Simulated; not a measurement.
## EuZn2P2: easy axis and its convergence

Aim: the direction that the moments of EuZn2P2 prefer, and how far the answer is converged.

Main program and level: unnamed code; LDA with U = 6 eV on Eu f; plane-wave spin-polarised DFT, collinear, default PAW files, self-consistent single point.

### 1. The starting structure

Symmetry: P-3m1, No. 164, trigonal system. Conventional cell: a = 4.064 Å, b = 4.064 Å, c = 6.911 Å, α = 90.00°, β = 90.00°, γ = 120.00°. Nearest to Eu lie 6 P at 3.00 Å. Nearest to Zn lie 4 P at 2.44 to 2.51 Å. Nearest to P lie 4 Zn at 2.44 to 2.51 Å and 3 Eu at 3.00 Å. Farther neighbours are not listed.

### 2. The magnetic state

The anisotropy is taken about the ferromagnetic state from the start «ferro +», the lowest with moments of 2 typed orders that finished; other orders were not tried. Wavevectors q are in fractions of the reciprocal vectors of the smallest cell of the crystal, not of the conventional one.

input.yaml

```yaml
crystal:
  lattice:
    - [4.0641881185, 0.0, 0.0]
    - [-2.0320940593, 3.5196901564, 0.0]
    - [0.0, 0.0, 6.91072704]
  atoms:
    - { symbol: Eu, position: [0.0, 0.0, 0.0], spin: 7.0 }
    - { symbol: Zn, position: [0.66666667, 0.33333333, 0.36594143] }
    - { symbol: Zn, position: [0.33333333, 0.66666667, 0.63405857] }
    - { symbol: P, position: [0.66666667, 0.33333333, 0.72976618] }
    - { symbol: P, position: [0.33333333, 0.66666667, 0.27023382] }
magnetization:
  spin_polarized: true
kpoints:
  mp_grid: { grid: [12, 12, 8] }
hamiltonian:
  xc: lda
  hubbard: { sites: [{ species: Eu, l: f, u_eff: 6.0 }] }
scf:
  occupations: { method: fermi_dirac, width: 0.1 }
checkpoint:
  write: ground.run
  compress: false
  write_wavefunctions: false
  write_every: 100000
```

Started as:

```bash
$ dft run input.yaml --threads 4 --pin off --max-ram 8192MiB --backend cpu --events-out ev --progress --plain --runs-dir out
```

Numbers of over 12 decimals in the logs are rounded to 6 here.

Log:

```text
Eu: projections on atomic orbitals take those of the free atom [Kr 4d10] 4f7 5s2 5p6 5d0 6s2, of charge +0.00 (hamiltonian.pseudopotentials.projection_atoms); the dataset's partial waves leave at most 1.0e-3 of an orbital's norm unspanned inside its sphere
Zn: projections on atomic orbitals take those of the free atom [Ar] 3d10 4s2, of charge +0.00 (hamiltonian.pseudopotentials.projection_atoms); the dataset's partial waves leave at most 6.8e-7 of an orbital's norm unspanned inside its sphere
P: projections on atomic orbitals take those of the free atom [Ne] 3s2 3p3, of charge +0.00 (hamiltonian.pseudopotentials.projection_atoms); the dataset's partial waves leave at most 1.0e-7 of an orbital's norm unspanned inside its sphere
Engine: dft, aarch64-unknown-linux-gnu
Pseudopotentials: kind: paw
Pseudopotential: Eu, paw, valence charge 17, recommended cutoff 420 eV (normal), Eu.paw
Pseudopotential: Zn, paw, valence charge 12, recommended cutoff 420 eV (normal), Zn.paw
Pseudopotential: P, paw, valence charge 5, recommended cutoff 420 eV (normal), P.paw
Functional definition: SPW92
  exchange = slater_x
  correlation = pw_c
Crystal: 5 atoms, lattice volume = 98.856 Å³
Basis set: ecut = 420 eV, 1955 PW (Γ)
Bands: 39, of which v1, the nominal top of the filled ones, is band 26 counted from 1 (25 counted from 0)
Symmetry: 12 space group operations
Space group: P-3m1 (ITA 164), of the structure as read, at distance tolerance 4.6e-5 Å
Magnetic group: BNS 164.85 (UNI 1315), of the structure as read, at distance tolerance 4.6e-5 Å
k-points: 131 of 1152
Non-local potential: Eu, projectors of the file, l = 0: 3, l = 1: 2, l = 2: 2, l = 3: 3
Non-local potential: Zn, projectors of the file, l = 0: 2, l = 1: 2, l = 2: 3, l = 3: 1
Non-local potential: P, projectors of the file, l = 0: 2, l = 1: 2, l = 2: 2
PAW form: soft (Blöchl's): semilocal exchange-correlation on the pseudo side does not see the compensation charge
PAW frozen core: Eu, regenerated for the run's functional, and the local potential with it (the file was generated under x = pbe(κ = 0.804, μ = 0.219515), c = pbe(β = 0.066725))
PAW frozen core: Zn, regenerated for the run's functional, and the local potential with it (the file was generated under x = pbe(κ = 0.804, μ = 0.219515), c = pbe(β = 0.066725))
PAW frozen core: P, regenerated for the run's functional, and the local potential with it (the file was generated under x = pbe(κ = 0.804, μ = 0.219515), c = pbe(β = 0.066725))
PAW one-centre angular grid: Eu, 590 points (default); XC on 64 Gauss nodes
PAW one-centre angular grid: Zn, 590 points (default); XC on 64 Gauss nodes
PAW one-centre angular grid: P, 110 points (default); XC on 64 Gauss nodes
Initial density: superposition of atomic densities (chi_scale 0.1, normalization cell, long waves kept (reshape's long-wave potential 0.15 eV rms))
Initial wavefunctions: pseudopotential atomic-orbital guess
Functional: x = slater, c = lda
SCF iter   1: F=—  HF=-16512.282233 eV  |F-HF|=—  |Δ(HF+E_count)|=         —  Δρ=3.76e-2 (↑3.76e-2 ↓2.63e-2)  dr2=2.62e0  dr2_m=4.65e-1  M=6.996 μB ∫|m|=7.084 μB  β_m=0.30  ethr=3.10e-3  ⟨swp⟩=6.8  Hψ=51130  notcnv=0  defer=95
preconditioner: auto → Kerker (q_TF=auto, 2.443 Å⁻¹)  [metal: Δε(μ)=0.080 eV  Ē_g=11.899 eV  σ=0.100 eV  W_gap=0.20  n_scr=22 (ndim 8)  ℏωp=26.1 eV  f_vac=0.000  D(μ)=0.21/eV (n_scr^D=0)]
spin=Collinear: Kerker preconditioning applied to the charge; magnetization (m = ρ↑ − ρ↓) channel mixes plain (no charge-response kernel on spin).
SCF iter   2: F=—  HF=-16512.642321 eV  |F-HF|=—  |Δ(HF+E_count)|=   3.60e-1  Δρ=2.47e-2 (↑2.47e-2 ↓1.84e-2)  dr2=1.29e0  dr2_m=2.10e-1  M=6.998 μB ∫|m|=7.107 μB  β_m=0.51  ethr=3.10e-3  ⟨swp⟩=2.8  Hψ=17106  notcnv=0  defer=1
[...]
SCF iter   7: F=—  HF=-16513.497424 eV  |F-HF|=—  |Δ(HF+E_count)|=   7.98e-4  Δρ=3.79e-4 (↑3.79e-4 ↓2.61e-4)  dr2=5.18e-4  dr2_m=2.23e-5  M=7.000 μB ∫|m|=7.154 μB  β_m=0.82  ethr=4.79e-6  ⟨swp⟩=2.0  Hψ=17613  notcnv=0
SCF iter   8: F=—  HF=-16513.497488 eV  |F-HF|=—  |Δ(HF+E_count)|=   6.38e-5  Δρ=6.26e-5 (↑6.26e-5 ↓5.86e-5)  dr2=3.01e-5  dr2_m=1.13e-7  M=7.000 μB ∫|m|=7.154 μB  β_m=0.91  ethr=1.01e-6  ⟨swp⟩=2.5  Hψ=14697  notcnv=0
Initial density: handed on by an earlier stage of this run
iter 1 solved again at ethr=6.01e-8 eV; its pass at ethr=1.96e-6 eV (dr2=3.06e-5 eV) is discarded
SCF iter   1: F=—  HF=-16513.497505 eV  |F-HF|=—  |Δ(HF+E_count)|=         —  Δρ=9.36e-5 (↑9.36e-5 ↓5.91e-5)  dr2=2.65e-5  dr2_m=2.00e-6  M=7.000 μB ∫|m|=7.153 μB  ethr=6.01e-8  ⟨swp⟩=2.1  Hψ=89357  notcnv=0
iteration 1: the SCF starts in the orbital order of the open f shells that the search before it chose, by its bands or by converging an SCF in each of two, with that order's moments; no other order was found more than 0.2 meV higher (one found slightly lower counts as degenerate)
preconditioner: auto → Kerker (q_TF=auto, 2.443 Å⁻¹)  [metal: Δε(μ)=0.138 eV  Ē_g=12.432 eV  σ=0.100 eV  W_gap=0.30  n_scr=22 (ndim 8)  ℏωp=26.1 eV  f_vac=0.009  D(μ)=0.10/eV (n_scr^D=0)]
spin=Collinear: Kerker preconditioning applied to the charge; magnetization (m = ρ↑ − ρ↓) channel mixes plain (no charge-response kernel on spin).
SCF iter   2: F=—  HF=-16513.497514 eV  |F-HF|=—  |Δ(HF+E_count)|=   9.01e-6  Δρ=6.72e-5 (↑6.72e-5 ↓3.82e-5)  dr2=1.15e-5  dr2_m=4.85e-7  M=7.000 μB ∫|m|=7.153 μB  β_m=0.30  ethr=5.19e-8  ⟨swp⟩=2.0  Hψ=16817  notcnv=0
SCF iter   3: F=—  HF=-16513.497510 eV  |F-HF|=—  |Δ(HF+E_count)|=   3.70e-6  Δρ=1.92e-5 (↑1.92e-5 ↓1.91e-5)  dr2=5.45e-6  dr2_m=5.43e-9  M=7.000 μB ∫|m|=7.153 μB  β_m=0.35  ethr=2.26e-8  ⟨swp⟩=2.5  Hψ=16598  notcnv=0
SCF iter   4: F=—  HF=-16513.497510 eV  |F-HF|=—  |Δ(HF+E_count)|=   7.03e-7  Δρ=1.40e-5 (↑1.40e-5 ↓1.18e-5)  dr2=3.14e-6  dr2_m=2.34e-8  M=7.000 μB ∫|m|=7.153 μB  β_m=0.67  ethr=1.07e-8  ⟨swp⟩=1.0  Hψ=10238  notcnv=0
SCF iter   5: F=—  HF=-16513.497509 eV  |F-HF|=—  |Δ(HF+E_count)|=   6.67e-7  Δρ=6.69e-6 (↑6.69e-6 ↓6.55e-6)  dr2=2.75e-7  dr2_m=3.78e-9  M=7.000 μB ∫|m|=7.153 μB  β_m=0.64  ethr=6.16e-9  ⟨swp⟩=2.2  Hψ=12999  notcnv=0
SCF iter   6: F=-16513.497509 eV  HF=-16513.497509 eV  |F-HF|=7.08e-8  |Δ(HF+E_count)|=   5.26e-8  Δρ=2.93e-6 (↑2.68e-6 ↓2.93e-6)  dr2=8.73e-8  dr2_m=2.11e-10  M=7.000 μB ∫|m|=7.153 μB  ethr=1.96e-10  ⟨swp⟩=6.1  Hψ=38321  notcnv=0
SCF 1 converged in 6 iterations: F = -16513.497509 eV  dr2 = 8.73e-8
[...]
SCF converged after 14 iterations (8 of them in the search for the orbital order of the open f shells)
Magnetization: 6.9996 μB (28.9998 up, 22.0002 down)
Absolute magnetization: 7.1546 μB (∫|ρ↑−ρ↓|, with the PAW one-centre terms)
Spin contamination: 0.0160 ħ² per cell (⟨S²⟩ above its minimum at these occupations)
Per-site moments (μB) at R_I (Å): [(6.850596, 1.237051), (-0.00385705, 1.005632), (-0.00385705, 1.005632), (-0.024782, 1.005632), (-0.024782, 1.005632)]
Free energy (F): -16513.497509 eV
Harris-Foulkes:  -16513.497509 eV  (|F-HF|=7.08e-8)
Internal energy: -16513.493264 eV  (E = F + TS)
E sigma→0 (E₀):  -16513.495386 eV
Entropy (-TS):   -0.004245 eV (-0.849 meV/atom)
Fermi energy:    9.789772 eV
--- Per-component energies (eV) ---
  E_band       = 67.927881
  E_kinetic    = 757.306248
  E_local      = -5651.491151  (includes V_loc(G=0)·N_el)
  E_nonlocal   = 1784.886224
  E_hartree    = 2334.937006
  E_xc         = -570.708569
  E_vxc        = -433.386722  (∫ρ·V_xc dr)
  E_hubbard    = 0.172608  (on-site DFT+U / exact-exchange correction)
  E_vhub       = -20.577296  (the Hubbard potential's part of the band-sum identity)
  E_paw        = -10781.195399  (= ΣΔE_a)
  E_vpaw       = -1038.693372  (= ΣTr[D̂ρ^β])
  E_aug_tail   = -0.000734  (compensation charges beyond the density's cutoff)
  E_ewald      = -4391.883370
  E_core_change = 4.483874  (= ΣΔE_core)
  E_smearing   = -0.004245  (= −TS)
  E_closure    = -0.000000  (closes the sum)
  Σ components = -16513.497509   (vs F -16513.497509, Δ=0.00e0)
--- Band table (eV; the first three rows and the last of 262) ---
  k-point 0 ↑: bands = [... 22 lower, 7.8373, 7.9412, 7.9773, 7.9773, 9.7236, 9.7940, 9.7940, 10.4773, ... 9 higher]
  k-point 1 ↑: bands = [... 22 lower, 7.8376, 7.9412, 8.0405, 8.0405, 9.3173, 9.6847, 9.6847, 10.3040, ... 9 higher]
  k-point 2 ↑: bands = [... 22 lower, 7.8391, 7.9412, 8.1946, 8.1946, 8.6551, 9.4280, 9.4280, 10.1935, ... 9 higher]
  k-point 130 ↓: bands = [... 22 lower, 11.8269, 11.8269, 14.1296, 14.2827, 14.2827, 14.3115, 16.1129, 16.1129, ... 9 higher]
Occupation matrices written to <dir>
```

Elapsed: 33 s, on 4 threads of Arm Neoverse V2, shared host; peak memory 1.1 GiB.

Site moment by atom:

| atom | site moment (μB) |
| --- | --- |
| Eu1 | 6.85 |
| Zn2 | 0.00 |
| Zn3 | 0.00 |
| P4 | -0.02 |
| P5 | -0.02 |

### 3. Anisotropy on a 14×14×8 mesh

Without spin–orbit coupling the computed energy does not depend on the moments' direction. This run adds it in second variation and turns the moments along several directions.

input.yaml, as its differences from that of step 2:

```diff
@@ -6,3 +6,3 @@
   atoms:
-    - { symbol: Eu, position: [0.0, 0.0, 0.0], spin: 7.0 }
+    - { symbol: Eu, position: [0.0, 0.0, 0.0], spin: 6.9 }
     - { symbol: Zn, position: [0.66666667, 0.33333333, 0.36594143] }
@@ -20,6 +20,9 @@
   occupations: { method: fermi_dirac, width: 0.1 }
+  lower_state_search: "off"
+output:
+  eigenstates:
+    nscf_kmesh: { grid: [14, 14, 8] }
+    top_band: c78
+    magnetocrystalline_anisotropy: {}
 checkpoint:
-  write: ground.run
-  compress: false
-  write_wavefunctions: false
-  write_every: 100000
+  read: ground.run
```

Log:

```text
Warning: checkpoint.read: spin seed differs: saved …, current …; the loaded state replaces the seed-built initial guess (but the starting_ns of a DFT+U solve that opens without the state's occupation matrices), so the run may converge into the producing seed's basin, or, where the symmetry group that follows from this deck's starting moments and starting_ns does not hold the saved magnetisation, lose that magnetisation at its first build. Where atoms have moved since the state was saved, this difference can also decide whether moments are moved with them. A self-consistent run of this deck without the state starts from its starting moments and, under a DFT+U term, its starting_ns
[...]
Crystal: 5 atoms, lattice volume = 98.856 Å³
Basis set: ecut = 420 eV, 1955 PW (Γ)
Bands: 35, of which v1, the nominal top of the filled ones, is band 26 counted from 1 (25 counted from 0)
Symmetry: 12 space group operations
[...]
k-points: 131 of 1152
[...]
Starting moments: Σ|m| = 6.9 μB on 1 of 5 sites; this step starts from the density that it was given
[...]
SCF iter   1: F=—  HF=-16513.497509 eV  |F-HF|=—  |Δ(HF+E_count)|=         —  Δρ=2.93e-6 (↑2.67e-6 ↓2.93e-6)  dr2=8.84e-8  dr2_m=3.35e-10  M=7.000 μB ∫|m|=7.153 μB  β_m=0.30  ethr=6.06e-7  ⟨swp⟩=3.6  Hψ=71298  notcnv=0
eigensolver tolerance schedule: the retry pair's looser diagonalisation over-reported the residual by 3494.31 of it (diagonalisation noise at 2.15 of the residual, at the tolerance the schedule requests for it); recorded, not acted on — ethr = c·dr2/N_el stays at c = 1.0e-1
[...]
SCF iter   2: F=—  HF=-16513.497509 eV  |F-HF|=—  |Δ(HF+E_count)|=   1.12e-7  Δρ=2.07e-6 (↑2.07e-6 ↓2.07e-6)  dr2=6.12e-8  dr2_m=4.74e-10  M=7.000 μB ∫|m|=7.153 μB  β_m=0.45  ethr=1.73e-10  ⟨swp⟩=9.6  Hψ=42230  notcnv=0
SCF iter   3: F=-16513.497509 eV  HF=-16513.497509 eV  |F-HF|=1.95e-8  |Δ(HF+E_count)|=   4.22e-9  Δρ=1.50e-6 (↑1.50e-6 ↓1.39e-6)  dr2=3.31e-8  dr2_m=1.80e-10  M=7.000 μB ∫|m|=7.153 μB  ethr=1.20e-10  ⟨swp⟩=1.0  Hψ=19427  notcnv=0
SCF 1 converged in 3 iterations: F = -16513.497509 eV  dr2 = 3.31e-8
[...]
NSCF: frozen V_eff on 168 k-points
Magnetocrystalline anisotropy: 0 of 168 k-points coupled
Magnetocrystalline anisotropy: 64 of 168 k-points coupled
Magnetocrystalline anisotropy: 128 of 168 k-points coupled
Magnetocrystalline anisotropy: 168 of 168 k-points coupled
WARN: output.eigenstates.magnetocrystalline_anisotropy: its error can be most of it. The directions' energies differ by 7.31e-5 eV, and taking the induced magnetisation to first order in the spin–orbit coupling leaves an estimated error of 1.91e-4 eV. Compare self-consistent runs with magnetization.spin_orbit
SCF converged after 3 iterations
Magnetization: 6.9996 μB (28.9998 up, 22.0002 down)
Absolute magnetization: 7.1546 μB (∫|ρ↑−ρ↓|, with the PAW one-centre terms)
[...]
Per-site moments (μB) at R_I (Å): [(6.850608, 1.237051), (-0.00385759, 1.005632), (-0.00385759, 1.005632), (-0.024783, 1.005632), (-0.024783, 1.005632)]
Free energy (F): -16513.497509 eV
[...]
Internal energy: -16513.493264 eV  (E = F + TS)
E sigma→0 (E₀):  -16513.495387 eV
Entropy (-TS):   -0.004245 eV (-0.849 meV/atom)
Fermi energy:    9.789750 eV
[...]
--- Band table (eV; the first three rows and the last of 262) ---
  k-point 0 ↑: bands = [... 22 lower, 7.8372, 7.9410, 7.9773, 7.9773, 9.7236, 9.7940, 9.7940, 10.4772, ... 5 higher]
  k-point 1 ↑: bands = [... 22 lower, 7.8374, 7.9410, 8.0404, 8.0404, 9.3173, 9.6847, 9.6847, 10.3040, ... 5 higher]
  k-point 2 ↑: bands = [... 22 lower, 7.8389, 7.9410, 8.1946, 8.1946, 8.6550, 9.4280, 9.4280, 10.1935, ... 5 higher]
  k-point 130 ↓: bands = [... 22 lower, 11.8268, 11.8268, 14.1296, 14.2827, 14.2827, 14.3115, 16.1129, 16.1129, ... 5 higher]
Occupation matrices written to <dir>
```

Elapsed: 77 s, on 4 threads; peak memory 2.2 GiB.

Numbers from this step:

```yaml
free_energy: -16513.4975 eV
gap_by_band_count: 0.1313 eV
magnetization: 7.000 μB
symmetry_operations: 12
final_state: ferromagnetic
electrons_in_the_hubbard_shells: 6.974 electrons
kernel_scale: 1.007
goldstone_residual: 0.009060
uniaxial_constants_k1_k2: -0.06876, -0.004357 meV
k1_k2_by_tetrahedra: -0.06504, -0.005818 meV
```

[end of part 1 of 2]

[Logs and program files are shortened in this print: banners, set-up blocks, solver, clock and traceback lines can be left out without a mark of their own.]

[Logs are printed without paths, hosts, clocks, repeated set-up lines and the standing remarks that a program may print on its own settings, such as how far it seeks lower states.]

[Hosts, paths, dates, database ids (printed as entryN), source tags and the programs' standing remarks are cut or masked in the printed files.]

[Where a cell is said to come from a database of computed structures, the database is the Materials Project.]
